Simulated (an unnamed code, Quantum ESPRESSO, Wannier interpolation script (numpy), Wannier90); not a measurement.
# Cr: spin Hall conductivity from Wannier functions, part 2 of 2

Aim: the intrinsic spin Hall conductivity of Cr and its change with filling.

Quantum ESPRESSO and Wannier90; PBE, plane waves, spinors with spin–orbit coupling; Wannier interpolation.

So far. Step 2 (Self-consistent run): The moments are lost.

### Step 7. Interpolation on dense meshes

Level of this step: Wannier interpolation of PBE plane-wave DFT on spinors with spin-orbit coupling, PseudoDojo norm-conserving fully relativistic potentials; rigid bands, intrinsic parts; majority spin along the axis (Wannier interpolation script (numpy)).

Now the model is summed over the zone. Several meshes show the convergence; the finer ones use the symmetry of the state to skip equivalent points.

A script takes Wannier90's subspace and gauge as they are, with no iterations of its own, and reads the exact spin matrices. Pairs of states closer than 0.02 eV are damped in the spin and orbital sums (the key broadening serves the optics alone). Meshes are rounded to multiples of the Wannier mesh, and the results are averaged over the point group, which imposes its zeros and equalities. The key l_leaves_out drops the listed p shells from the orbital operator. Vectors are given as (σ_yz, σ_zx, σ_xy). The axis is that of the majority spin, which the programs print as a positive magnetization (up less down electrons); the magnetic moment of electrons points against their spin, so papers that count along it give the other sign.

Contents of berry.in:

```
seed = w
model = wannier90
reduce_mesh = true
fermi_energy = 17.04426
temperature = 200
threads = 2
electrons = 12
meshes = 25 25 25  55 55 55  85 85 85
outer_window = 9.31 64.58
frozen_window = 9.31 20.04
l_leaves_out = 2 5  # p shells of the metals
broadening = 0.2
```

Run with:

```sh
> python berry.py berry.in
```

Output:

```text
Wannier interpolation of Berry-phase quantities

 bands 74, functions 36, k-points 125 (5 5 5), neighbours 6
 states in the outer window: 64 to 72; frozen: 20 to 24
 subspace: Omega_I = 23.1221 A^2 [...]; least singular value of the projections 1.87e-01; [...]; share on the trial orbitals 0.9916
 total spread 40.9271 A^2
   n      centre (A)                     spread (A^2)
   1    0.0000    0.0000    0.0000     1.8181
   2    0.0000    0.0000    0.0000     1.8181
   3    0.0000    0.0000    0.0000     1.7660
   4    0.0000    0.0000    0.0000     1.7660
   5    0.0000    0.0000    0.0000     1.7660
   6    0.0000    0.0000    0.0000     1.7660
[...]
sums are averaged over 96 operations of the point group (48 with time reversal)
 Fermi level of the model for 12 electrons at 200 K: 16.9990 eV (-45 meV from the typed one)
 model ready after 9 s

 anomalous Hall conductivity at the Fermi level (S/cm)
   mesh            T = 0: yz          zx          xy    |  T: yz          zx          xy       seconds   points summed
   25   25   25          0.0         0.0         0.0  |         0.0         0.0         0.0      23.2     15625
   55   55   55          0.0         0.0         0.0  |         0.0         0.0         0.0      10.4      7000
   85   85   85          0.0         0.0         0.0  |         0.0         0.0         0.0      30.1     20625
 mesh 25 25 25: spin Hall z:xy x:yz y:zx    -167.5    -167.5    -167.5; orbital    3548.7    3548.7    3548.7; Nernst   0.000   0.000   0.000
 mesh 55 55 55: spin Hall z:xy x:yz y:zx    -169.7    -169.7    -169.7; orbital    3546.6    3546.6    3546.6; Nernst   0.000   0.000   0.000
 mesh 85 85 85: spin Hall z:xy x:yz y:zx    -172.8    -172.8    -172.8; orbital    3547.5    3547.5    3547.5; Nernst   0.000   0.000   0.000
 largest part removed by the averaging on the shifted mesh 25 25 25 (noise of model and mesh): ahc 0, shc 7, ohc 25

 at the Fermi level, T = 200 K: states below 12.000, density of states 1.478 /eV a cell
[...]
plasma energies xx yy zz (eV):    5.940    5.940    5.940
[...]
spin Hall conductivity ((hbar/e) S/cm); rows current, columns field
   x         0.0        0.0        0.0
             0.0        0.0     -172.8
             0.0      172.8        0.0
   y         0.0        0.0      172.8
             0.0        0.0        0.0
          -172.8        0.0        0.0
   z         0.0     -172.8        0.0
           172.8        0.0        0.0
             0.0        0.0        0.0
 orbital (atom-centred) Hall conductivity ((hbar/e) S/cm); rows current, columns field
   x         0.0        0.0        0.0
             0.0        0.0     3547.5
             0.0    -3547.5        0.0
   y         0.0        0.0    -3547.5
             0.0        0.0        0.0
          3547.5        0.0        0.0
   z         0.0     3547.5        0.0
         -3547.5        0.0        0.0
             0.0        0.0        0.0
[...]
done after 73 s
```

Elapsed: 73 s, on 2 threads of Arm Neoverse V1, shared host; peak memory 0.59 GiB.

The model could not be held against a path, so its sums are not taken as properties.

Numbers from this step:

* least singular value of the projections: 0.1871

### Step 8. Spin Hall conductivity by postw90

postw90 gives one component by its own formula, as a check of size and sign.

Contents of w.win:

```
(the same file with)
berry = true
berry_task = shc
shc_method = qiao
berry_kmesh = 15 15 15
shc_alpha = 1
shc_beta = 2
shc_gamma = 3
kubo_adpt_smr = false
kubo_smr_fixed_en_width = 0.02
fermi_energy_min = 16.0443
fermi_energy_max = 18.0443
fermi_energy_step = 0.1
```

Run with:

```sh
> OMP_NUM_THREADS=1 mpirun -n 2 postw90.x w > shc.out
```

Output:

```text
[excerpt: banners, tables of k-points and intermediate centres left out]
                                    SYSTEM
                                    ------
                              Lattice Vectors (Ang)
                    a_1     2.968899   0.000000   0.000000
                    a_2     0.000000   2.968899   0.000000
                    a_3     0.000000   0.000000   2.968899
                   Unit Cell Volume:      26.16896  (Ang^3)
                        Reciprocal-Space Vectors (Ang^-1)
                    b_1     2.116335   0.000000   0.000000
                    b_2     0.000000   2.116335   0.000000
                    b_3     0.000000   0.000000   2.116335
 *----------------------------------------------------------------------------*
 |   Site       Fractional Coordinate          Cartesian Coordinate (Ang)     |
 +----------------------------------------------------------------------------+
 | cr   1   0.00000   0.00000   0.00000   |    0.00000   0.00000   0.00000    |
 | cr   2   0.50000   0.50000   0.50000   |    1.48445   1.48445   1.48445    |
 *----------------------------------------------------------------------------*
 *-------------------------------- POSTW90 -----------------------------------*
 |  Number of Wannier Functions               :                36             |
 |  Number of electrons per state             :                 1             |
 |  Scissor shift applied to conduction bands :             0.000             |
 |  Number of valence bands                   :       not defined             |
 |  Fermi energy     :      21 steps from   16.044 to   18.044 eV             |
 |  Output verbosity (1=low, 5=high)          :                 1             |
 |  Timing Level (1=low, 5=high)              :                 1             |
[... cut ...]
 +----------------------------------------------------------------------------+
 | Completeness relation is fully satisfied [Eq. (B1), PRB 56, 12847 (1997)]  |
 +----------------------------------------------------------------------------+
 |                  b_k Vectors (Ang^-1) and Weights (Ang^2)                  |
 |                  ----------------------------------------                  |
 |            No.         b_k(x)      b_k(y)      b_k(z)        w_b           |
 |            ---        --------------------------------     --------        |
 +----------------------------------------------------------------------------+
 |                           b_k Directions (Ang^-1)                          |
 |                           -----------------------                          |
 |            No.           x           y           z                         |
 |            ---        --------------------------------                     |
 +----------------------------------------------------------------------------+
 Reading restart information from file w.chk :
 written on   at 20:04:50 ... done
 Reading overlaps from w.mmn in get_AA_R
 Reading spin matrices from w.spn in get_SS_R : Created
 Reading spin matrices from w.spn in get_SHC_R : Created
 Reading overlaps from w.mmn in get_SHC_R
 Properties calculated in module  b e r r y
   * Spin Hall Conductivity
     Qiao's SHC (Phys.Rev.B 98.214402)
     Fermi energy scan
 Calculation started
   k-points       wall      diff
 Interpolation grid: 15 15 15
 Using fixed smearing
       fixed smearing width    0.020 eV
 Output data files related to Spin Hall conductivity:
   * w-shc-fermiscan.dat
 All done: postw90 exiting
```

T = 0 K, mesh [15, 15, 15]. Spin Hall conductivity, z:xy against shift of the Fermi energy, zero at the Fermi energy typed for the model:

| shift of the Fermi energy (eV) | spin Hall conductivity, z:xy ((hbar/e) S/cm) |
| --- | --- |
| -1.000 | -99.6 |
| -0.900 | 88.4 |
| -0.800 | -257 |
| -0.700 | -193 |
| -0.600 | -153 |
| -0.500 | -272 |
| -0.400 | -186 |
| -0.300 | -168 |
| -0.200 | -163 |
| -0.100 | -167 |
| 0.000 | -162 |
| 0.100 | -106 |
| 0.200 | -183 |
| 0.300 | -178 |
| 0.400 | -254 |
| 0.500 | -44.5 |
| 0.600 | -204 |
| 0.700 | -69.7 |
| 0.800 | -155 |
| 0.900 | 1605 |
| 1.000 | 149 |

The scan is centred on the Fermi energy typed for the model. At zero temperature and on this coarse mesh it is a rough check.

### Step 9. Summary of results

```yaml
hall_conductivities: none obtained
```

What this shows: No Hall value is taken from this chain: the model could not be checked on a path, as told above.

[Logs and program files are shortened in this print: banners, set-up blocks, solver, clock and traceback lines can be left out without a mark of their own.]

[Logs are printed without paths, hosts, clocks, repeated set-up lines and the standing remarks that a program may print on its own settings, such as how far it seeks lower states.]

[Hosts, paths, dates, database ids (printed as entryN), source tags and the programs' standing remarks are cut or masked in the printed files.]

[Where a cell is said to come from a database of computed structures, the database is the Materials Project.]

[Lattice constants of own cells that a recipe calls measured were typed without a cited source.]

[This study's Quantum ESPRESSO runs used version 7.5.]
